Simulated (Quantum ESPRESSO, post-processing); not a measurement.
# Tuning the work function of Pb(111), part 2 of 2

Wanted: work-function changes of Pb(111) along a row of adsorbates.

Quantum ESPRESSO 7.5; plane-wave DFT, PBE, GBRV ultrasoft pseudopotentials.

So far. Step 8 (Projections on atomic orbitals, O overlayer): The atomic orbitals miss 0.2 % of the occupied states; for empty states the projections can miss much more. Step 9 (Relaxing the ions, S overlayer): The relaxation lowers the energy by 70 meV an atom. On the free atoms the largest force ends at 0.021 eV/Å.

### Step 10. Ground state, S overlayer

Contents of S.esm.in:

```
&control
  prefix = 'S.esm'
  outdir = './out'
  pseudo_dir = './pseudo'
  calculation = 'scf'
  tprnfor = .true.
/
&system
  ibrav = 0
  nat = 6
  ntyp = 2
  ecutwfc = 40
  ecutrho = 200
  occupations = 'smearing'
  smearing = 'mv'
  degauss = 0.02
  assume_isolated = 'esm'
  esm_bc = 'bc1'
/
&electrons
  conv_thr = 1e-07
  mixing_beta = 0.4
  electron_maxstep = 120
  mixing_mode = 'local-TF'
/
ATOMIC_SPECIES
  Pb  207.2000  pb_pbe_v1.uspp.F.UPF
  S   32.0600  s_pbe_v1.4.uspp.F.UPF
CELL_PARAMETERS angstrom
  3.50017856687341 0.00000000000000 0.00000000000000
  1.75008928343671 3.03124355669418 0.00000000000000
  0.00000000000000 0.00000000000000 30.43153532995459
ATOMIC_POSITIONS crystal
  Pb  0.666666666700 0.666666666700 -0.233266028000
  Pb  0.000000000000 0.000000000000 -0.139354110600
  Pb  0.333333333300 0.333333333300 -0.045442193200
  Pb  0.666666666700 0.666666666700 0.048426447900
  Pb  0.000000000000 0.000000000000 0.178999600100
  S   0.333333333300 0.333333333300 0.233266028000
K_POINTS automatic
  12 12 1 0 0 0
```

Run with:

```bash
OMP_NUM_THREADS=1 mpirun -n 8 pw.x -nk 8 -in S.esm.in > S.esm.out
```

Elapsed: 3 min, on 8 MPI ranks of Arm Neoverse V2, shared host; peak memory 1.3 GiB.

This step gave:

```
free energy                                                    : -11495.1045 eV
Fermi energy                                                   : -4.779 eV
vacuum line at the lower end of the cell, over the Fermi level : 3.822 eV
vacuum line at the upper end of the cell, over the Fermi level : 5.736 eV
```

The potential energy, planar mean oscillates, so the rows of the table below give means over windows of 2.88 Å about each position, cut where the curve ends. Its maxima inside the range that stand out by 2 % of the span (Å: eV): -5.6: 1.24, -2.8: 1.16, 0.0: 1.22, 3.5: 3.20, 6.4: -4.27. Its minima: -7.1: -16.1, -4.3: -16.2, -1.4: -16.2, 1.5: -16.1, 5.4: -16.3, 7.1: -10.1.

Electrostatic potential energy of an electron; zero at the Fermi level. Table of potential energy, planar mean by z; means over each step:

z (Å), potential energy, planar mean (eV) and a bar from the least value:
```
   -13.78        3.8 ##########################
   -10.90        3.8 ##########################
    -8.02       -4.6 #########
    -5.14       -6.6 #####
    -2.26       -6.6 #####
     0.62       -6.6 #####
     3.50        0.0 ##################
     6.38       -9.1 
     9.26        5.3 #############################
    12.14        5.7 ##############################
    15.02        5.7 ##############################
```

The covered face stands at 5.74 eV against 3.72 eV when clean.

Inside the slab this potential holds the local part of the pseudopotentials, which can be repulsive at the nuclei; only its value in the vacuum has a meaning of its own.

### Step 11. Projections on atomic orbitals, S overlayer

Contents of S.pdos.in:

```
&projwfc
  prefix = 'S.esm'
  outdir = './out'
  filpdos = 'S.pdos'
  Emin = -12.779
  Emax = -0.779
  DeltaE = 0.1
  ngauss = 0
  degauss = 0.01
/
```

Run with:

```bash
OMP_NUM_THREADS=1 mpirun -n 8 projwfc.x -in S.pdos.in > S.pdos.out
```

Run time: 1.3 s. Hardware: 8 MPI ranks; peak memory 0.1 GiB; 9.6 s of CPU time.

This step gave:

| Property | Result |
| --- | --- |
| spilling of the projection | 0.0022 |

Projected DOS an atom over height of the atomic layer and energy from the Fermi level. Columns are the atomic layers from the bottom up.

Ten even steps from '0' (0.00 states/eV) to '9' (2.49 states/eV), each cell a mean:
```
222211
322311
111200
211200
211201
212202
211114
222249
333325
122213
011112
011013
000034
000000
000000
000000
000000
000000
000000
222200
322300
222394
```
Columns: height of the atomic layer (Å) from -7.10 to 7.10 (not evenly spaced); rows upwards: energy from the Fermi level (eV) from -8.00 to 1.50.

The atomic orbitals miss 0.2 % of the occupied states; for empty states the projections can miss much more.

### Step 12. Relaxing the ions, Se overlayer

System of this step: Pb(111), 5 layers, one monolayer of Se on fcc sites. The cell holds 6 atoms: 5 Pb and 1 Se. Its edges and angles: a = 3.500 Å, b = 3.500 Å, c = 30.432 Å, α = 90.0°, β = 90.0°, γ = 60.0°. It derives from Pb. Vacuum lies along c.

Contents of Se.relax.in:

```
&control
  prefix = 'Se.relax'
  outdir = './out'
  pseudo_dir = './pseudo'
  nstep = 40
  forc_conv_thr = 0.001
  calculation = 'relax'
/
&system
  ibrav = 0
  nat = 6
  ntyp = 2
  ecutwfc = 40
  ecutrho = 200
  occupations = 'smearing'
  smearing = 'mv'
  degauss = 0.02
/
&electrons
  conv_thr = 1e-07
  mixing_beta = 0.4
  electron_maxstep = 120
  mixing_mode = 'local-TF'
/
&ions
/
ATOMIC_SPECIES
  Pb  207.2000  pb_pbe_v1.uspp.F.UPF
  Se  78.9710  se_pbe_v1.uspp.F.UPF
CELL_PARAMETERS angstrom
  3.50017856687341 0.00000000000000 0.00000000000000
  1.75008928343671 3.03124355669418 0.00000000000000
  0.00000000000000 0.00000000000000 30.43153532995459
ATOMIC_POSITIONS crystal
  Pb  0.666666666700 0.666666666700 0.272743386425 0 0 0
  Pb  0.000000000000 0.000000000000 0.366655303832 0 0 0
  Pb  0.333333333300 0.333333333300 0.460567221240 0 0 0
  Pb  0.666666666700 0.666666666700 0.554479138647
  Pb  0.000000000000 0.000000000000 0.648391056055
  Se  0.333333333333 0.333333333333 0.705230005730
K_POINTS automatic
  12 12 1 0 0 0
```

Run with:

```bash
OMP_NUM_THREADS=1 mpirun -n 8 pw.x -nk 8 -in Se.relax.in > Se.relax.out
```

The job ended after 15 min (8 MPI ranks; peak memory 1.4 GiB; 2 h of CPU time).

The steps of the relaxation:

```
step  energy less that of the first step (eV)  largest force (eV/Å)
   1                                   0.0000                1.2762
   2                                  -0.0390                0.9432
   3                                  -0.0687                0.6609
   4                                  -0.0970                0.3528
   5                                  -0.1162                0.4463
   6                                  -0.1238                0.5035
   7                                  -0.1339                0.5186
   8                                  -0.1506                0.4733
   9                                  -0.1688                0.3386
  10                                  -0.1802                0.3191
  11                                  -0.1831                0.3014
  12                                  -0.1879                0.2798
  13                                  -0.1947                0.2565
  14                                  -0.2052                0.2729
  15                                  -0.2186                0.2798
  16                                  -0.2344                0.2741
  17                                  -0.2523                0.2218
  18                                  -0.2658                0.1251
  19                                  -0.2691                0.0679
  20                                  -0.2703                0.0480
  21                                  -0.2712                0.0280
  22                                  -0.2714                0.0096
```

The atoms that moved most (Å):

```
atom     dx     dy     dz  length
 Se6  0.000  0.000  1.006   1.006
 Pb5  0.000  0.000  0.892   0.892
 Pb4  0.000  0.000  0.009   0.009
```

Final coordinates:

```cif
data_structure
_symmetry_space_group_name_H-M 'P 1'
_symmetry_Int_Tables_number 1
_cell_length_a 3.5002
_cell_length_b 3.5002
_cell_length_c 30.4315
_cell_angle_alpha 90.000
_cell_angle_beta 90.000
_cell_angle_gamma 60.000
_cell_volume 322.88
loop_
_atom_site_label
_atom_site_type_symbol
_atom_site_fract_x
_atom_site_fract_y
_atom_site_fract_z
_atom_site_occupancy
Pb1 Pb 0.66667 0.66667 0.27274 1
Pb2 Pb 0.00000 0.00000 0.36666 1
Pb3 Pb 0.33333 0.33333 0.46057 1
Pb4 Pb 0.66667 0.66667 0.55479 1
Pb5 Pb 0.00000 0.00000 0.67770 1
Se6 Se 0.33333 0.33333 0.73830 1
```

The relaxation lowers the energy by 45 meV an atom. On the free atoms the largest force ends at 0.010 eV/Å.

Read from the output:

```
free energy  : -11760.2922 eV
Fermi energy : 3.790 eV
```

### Step 13. Ground state, Se overlayer

Contents of Se.esm.in:

```
&control
  prefix = 'Se.esm'
  outdir = './out'
  pseudo_dir = './pseudo'
  calculation = 'scf'
  tprnfor = .true.
/
&system
  ibrav = 0
  nat = 6
  ntyp = 2
  ecutwfc = 40
  ecutrho = 200
  occupations = 'smearing'
  smearing = 'mv'
  degauss = 0.02
  assume_isolated = 'esm'
  esm_bc = 'bc1'
/
&electrons
  conv_thr = 1e-07
  mixing_beta = 0.4
  electron_maxstep = 120
  mixing_mode = 'local-TF'
/
ATOMIC_SPECIES
  Pb  207.2000  pb_pbe_v1.uspp.F.UPF
  Se  78.9710  se_pbe_v1.uspp.F.UPF
CELL_PARAMETERS angstrom
  3.50017856687341 0.00000000000000 0.00000000000000
  1.75008928343671 3.03124355669418 0.00000000000000
  0.00000000000000 0.00000000000000 30.43153532995459
ATOMIC_POSITIONS crystal
  Pb  0.666666666700 0.666666666700 -0.232778866500
  Pb  0.000000000000 0.000000000000 -0.138866949100
  Pb  0.333333333300 0.333333333300 -0.044955031700
  Pb  0.666666666700 0.666666666700 0.049267743100
  Pb  0.000000000000 0.000000000000 0.172174543600
  Se  0.333333333300 0.333333333300 0.232778866500
K_POINTS automatic
  12 12 1 0 0 0
```

Run with:

```bash
OMP_NUM_THREADS=1 mpirun -n 8 pw.x -nk 8 -in Se.esm.in > Se.esm.out
```

Wall time 2.7 min (8 MPI ranks); peak memory 1.3 GiB; 22 min of CPU time.

Read from the output:

| Item | Value |
| --- | --- |
| free energy | -11760.2901 eV |
| Fermi energy | -4.349 eV |
| vacuum line at the lower end of the cell, over the Fermi level | 3.805 eV |
| vacuum line at the upper end of the cell, over the Fermi level | 4.893 eV |

The potential energy, planar mean oscillates, so the rows of the table below give means over windows of 2.93 Å about each position, cut where the curve ends. Its maxima inside the range that stand out by 2 % of the span (Å: eV): -5.6: 1.23, -2.8: 1.15, 0.1: 1.26, 3.4: 2.83, 6.3: -3.43. Its minima: -7.1: -16.1, -4.2: -16.1, -1.4: -16.2, 1.5: -16.1, 5.2: -16.6, 7.1: -13.8.

Electrostatic potential energy of an electron; zero at the Fermi level. The potential energy, planar mean by z; means over each step:

```
 z (Å)  potential energy, planar mean (eV)
-13.76                                3.81
-10.83                                3.78
 -7.90                               -4.99
 -4.97                               -6.57
 -2.04                               -6.55
  0.89                               -6.41
  3.82                               -2.68
  6.75                               -7.52
  9.68                                4.71
 12.61                                4.89
```

The covered face stands at 4.89 eV against 3.72 eV when clean.

Inside the slab this potential holds the local part of the pseudopotentials, which can be repulsive at the nuclei; only its value in the vacuum has a meaning of its own.

### Step 14. Projections on atomic orbitals, Se overlayer

Contents of Se.pdos.in:

```
&projwfc
  prefix = 'Se.esm'
  outdir = './out'
  filpdos = 'Se.pdos'
  Emin = -12.349
  Emax = -0.349
  DeltaE = 0.1
  ngauss = 0
  degauss = 0.01
/
```

Run with:

```bash
OMP_NUM_THREADS=1 mpirun -n 8 projwfc.x -in Se.pdos.in > Se.pdos.out
```

Elapsed: 1.3 s, on 8 MPI ranks; peak memory 0.1 GiB.

Read from the output:

```
spilling of the projection : 0.0021
```

Projected DOS an atom over height of the atomic layer and energy from the Fermi level. Columns are the atomic layers from the bottom up.

Ten even steps from '0' (0.00 states/eV) to '9' (1.43 states/eV), each cell a mean:
```
555432
534422
432444
323402
433404
433314
333315
444438
566558
344459
122225
012125
000035
000045
000000
000000
000000
000000
011000
555400
533500
544520
```
Columns: height of the atomic layer (Å) from -7.08 to 7.08 (not evenly spaced); rows upwards: energy from the Fermi level (eV) from -8.00 to 1.50.

The atomic orbitals miss 0.2 % of the occupied states; for empty states the projections can miss much more.

### Step 15. Relaxation with pw.x, Te overlayer

System of this step: Pb(111), 5 layers, one monolayer of Te on fcc sites. The cell holds 6 atoms: 5 Pb and 1 Te. Its edges and angles: a = 3.500 Å, b = 3.500 Å, c = 30.432 Å, α = 90.0°, β = 90.0°, γ = 60.0°. It derives from Pb. Vacuum lies along c.

Contents of Te.relax.in:

```
&control
  prefix = 'Te.relax'
  outdir = './out'
  pseudo_dir = './pseudo'
  nstep = 40
  forc_conv_thr = 0.001
  calculation = 'relax'
/
&system
  ibrav = 0
  nat = 6
  ntyp = 2
  ecutwfc = 40
  ecutrho = 200
  occupations = 'smearing'
  smearing = 'mv'
  degauss = 0.02
/
&electrons
  conv_thr = 1e-07
  mixing_beta = 0.4
  electron_maxstep = 120
  mixing_mode = 'local-TF'
/
&ions
/
ATOMIC_SPECIES
  Pb  207.2000  pb_pbe_v1.uspp.F.UPF
  Te  127.6000  te_pbe_v1.uspp.F.UPF
CELL_PARAMETERS angstrom
  3.50017856687341 0.00000000000000 0.00000000000000
  1.75008928343671 3.03124355669418 0.00000000000000
  0.00000000000000 0.00000000000000 30.43153532995459
ATOMIC_POSITIONS crystal
  Pb  0.666666666700 0.666666666700 0.272743386425 0 0 0
  Pb  0.000000000000 0.000000000000 0.366655303832 0 0 0
  Pb  0.333333333300 0.333333333300 0.460567221240 0 0 0
  Pb  0.666666666700 0.666666666700 0.554479138647
  Pb  0.000000000000 0.000000000000 0.648391056055
  Te  0.333333333333 0.333333333333 0.713963079268
K_POINTS automatic
  12 12 1 0 0 0
```

Run with:

```bash
OMP_NUM_THREADS=1 mpirun -n 8 pw.x -nk 8 -in Te.relax.in > Te.relax.out
```

Run time: 16 min. Hardware: 8 MPI ranks; peak memory 1.4 GiB.

Relaxation path:

```
step  energy less that of the first step (eV)  largest force (eV/Å)
   1                                   0.0000                2.4615
   2                                  -0.1762                1.7958
   3                                  -0.3072                1.3123
   4                                  -0.4285                0.8172
   5                                  -0.5034                0.3746
   6                                  -0.5201                0.3784
   7                                  -0.5307                0.4193
   8                                  -0.5419                0.4088
   9                                  -0.5533                0.3313
  10                                  -0.5625                0.2352
  11                                  -0.5692                0.2799
  12                                  -0.5733                0.2916
  13                                  -0.5774                0.2832
  14                                  -0.5841                0.2603
  15                                  -0.5954                0.2252
  16                                  -0.6103                0.1823
  17                                  -0.6257                0.1266
  18                                  -0.6342                0.0606
  19                                  -0.6348                0.0320
  20                                  -0.6350                0.0056
```

The atoms that moved most (Å):

```
atom     dx     dy     dz  length
 Te6  0.000  0.000  0.929   0.929
 Pb5  0.000  0.000  0.268   0.268
 Pb4  0.000  0.000  0.077   0.077
```

The relaxation lowers the energy by 106 meV an atom. On the free atoms the largest force ends at 0.006 eV/Å.

Read from the output:

* free energy: -11527.4140 eV
* Fermi energy: 4.139 eV

### Step 16. SCF with pw.x, Te overlayer

Contents of Te.esm.in:

```
&control
  prefix = 'Te.esm'
  outdir = './out'
  pseudo_dir = './pseudo'
  calculation = 'scf'
  tprnfor = .true.
/
&system
  ibrav = 0
  nat = 6
  ntyp = 2
  ecutwfc = 40
  ecutrho = 200
  occupations = 'smearing'
  smearing = 'mv'
  degauss = 0.02
  assume_isolated = 'esm'
  esm_bc = 'bc1'
/
&electrons
  conv_thr = 1e-07
  mixing_beta = 0.4
  electron_maxstep = 120
  mixing_mode = 'local-TF'
/
ATOMIC_SPECIES
  Pb  207.2000  pb_pbe_v1.uspp.F.UPF
  Te  127.6000  te_pbe_v1.uspp.F.UPF
CELL_PARAMETERS angstrom
  3.50017856687341 0.00000000000000 0.00000000000000
  1.75008928343671 3.03124355669418 0.00000000000000
  0.00000000000000 0.00000000000000 30.43153532995459
ATOMIC_POSITIONS crystal
  Pb  0.666666666700 0.666666666700 -0.235866980500
  Pb  0.000000000000 0.000000000000 -0.141955063100
  Pb  0.333333333300 0.333333333300 -0.048043145700
  Pb  0.666666666700 0.666666666700 0.048397086000
  Pb  0.000000000000 0.000000000000 0.148596159000
  Te  0.333333333300 0.333333333300 0.235866980500
K_POINTS automatic
  12 12 1 0 0 0
```

Run with:

```bash
OMP_NUM_THREADS=1 mpirun -n 8 pw.x -nk 8 -in Te.esm.in > Te.esm.out
```

It took 2.1 min on 8 MPI ranks; peak memory 1.3 GiB; 17 min of CPU time.

Read from the output:

| Quantity | Value |
| --- | --- |
| free energy | -11527.4117 eV |
| Fermi energy | -4.245 eV |
| vacuum line at the lower end of the cell, over the Fermi level | 3.708 eV |
| vacuum line at the upper end of the cell, over the Fermi level | 4.783 eV |

The potential energy, planar mean oscillates, so the rows of the table below give means over windows of 2.99 Å about each position, cut where the curve ends. Its maxima inside the range that stand out by 2 % of the span (Å: eV): -5.8: 1.18, -2.9: 1.05, 0.0: 1.43, 3.0: 1.64, 5.9: 0.977, 7.2: 21.9. Its minima: -7.2: -16.1, -4.3: -16.2, -1.5: -16.3, 1.5: -16.2, 4.5: -16.4, 6.2: -0.0612, 8.1: 0.671.

Electrostatic potential energy of an electron; zero at the Fermi level. The potential energy, planar mean by z; means over each step:

```
 z (Å)  potential energy, planar mean (eV)
-13.73                                3.71
-10.74                                3.66
 -7.75                               -5.61
 -4.76                               -6.39
 -1.77                               -6.34
  1.22                               -6.18
  4.21                               -6.23
  7.20                                7.64
 10.20                                4.67
 13.19                                4.78
```

The covered face stands at 4.78 eV against 3.72 eV when clean.

Inside the slab this potential holds the local part of the pseudopotentials, which can be repulsive at the nuclei; only its value in the vacuum has a meaning of its own.

### Step 17. Projections on atomic orbitals, Te overlayer

Contents of Te.pdos.in:

```
&projwfc
  prefix = 'Te.esm'
  outdir = './out'
  filpdos = 'Te.pdos'
  Emin = -12.245
  Emax = -0.245
  DeltaE = 0.1
  ngauss = 0
  degauss = 0.01
/
```

Run with:

```bash
OMP_NUM_THREADS=1 mpirun -n 8 projwfc.x -in Te.pdos.in > Te.pdos.out
```

Elapsed: 1.3 s, on 8 MPI ranks; peak memory 0.1 GiB.

Projected DOS an atom over height of the atomic layer and energy from the Fermi level. Columns are the atomic layers from the bottom up.

Ten even steps from '0' (0.00 states/eV) to '9' (1.23 states/eV), each cell a mean:
```
756575
644546
433437
533338
533549
534435
443426
555415
677537
455579
122357
022125
000027
000014
000000
000000
000000
000000
000000
565510
644550
555570
```
Columns: height of the atomic layer (Å) from -7.18 to 7.18 (not evenly spaced); rows upwards: energy from the Fermi level (eV) from -8.00 to 1.40.

The atomic orbitals miss 0.2 % of the occupied states; for empty states the projections can miss much more.

### Step 18. The series side by side

Against the clean face, with Pauling's electronegativity for orientation:

```
overlayer  electronegativity  height over the top plane (Å)  change of work function (eV)
        O               3.44                           1.01                         +2.65
        S               2.58                           1.65                         +2.02
       Se               2.55                           1.84                         +1.17
       Te                2.1                           2.66                         +1.06
```

All levels:

```
level  covered face (eV)  bare face (eV)  CPU time (s)
clean               3.72           3.704          2490
    O              6.374           3.776          1132
    S              5.736           3.822          1419
   Se              4.893           3.805          1291
   Te              4.783           3.708          1010
```

### Step 19. Worked from the printed numbers

Under O the faces differ by +2.60 eV. By the Helmholtz relation p = −Δφ A/180.95 = -0.1523 e Å a cell, or -0.73 D.

### Step 20. Results

* work function of the clean face: 3.72 eV
* change under O: +2.65 eV
* change under S: +2.02 eV
* change under Se: +1.17 eV
* change under Te: +1.06 eV

**Reading.** On a clean face of 3.72 eV the changes run from +1.06 eV (Te) to +2.65 eV (O) (PBE, GBRV ultrasoft). The changes follow electronegativity: the more electronegative the overlayer, the higher the work function. The bare face moves by 0.12 eV over the row; it should not move at all, so the changes above are uncertain by about as much. Full 1×1 monolayers on one site are model structures; at this coverage neighbours depolarise each other, and real layers may take other sites or reconstruct. The upper layers were relaxed under PBE at the tabulated lattice constant. Spin-orbit coupling is left out; depending on the atoms that carry the levels of interest, it can split and shift them by tenths of an eV to an eV or more.

Computed beside measured:

| quantity | measured | PBE, GBRV ultrasoft, clean |
| --- | --- | --- |
| work function, loosely compared (polycrystalline sample, no single face) (eV) | 4.25 | 3.72 (-0.53 eV) |

Measured values from arxiv:1902.07811 (2019).

Verdict: The work function, set beside that of the polycrystal, is off by -0.53 eV. A polycrystal averages over faces, so this is a loose comparison.

[Logs are printed without paths, hosts, clocks, repeated set-up lines and the standing remarks that a program may print on its own settings, such as how far it seeks lower states.]

[Hosts, paths, dates, database ids (printed as entryN), source tags and the programs' standing remarks are cut or masked in the printed files.]

[Maps of the electrostatic potential energy from the unnamed code leave out the sawtooth potential of an applied field or a dipole correction, so their vacuum need not be flat; planar profiles and work functions include it.]
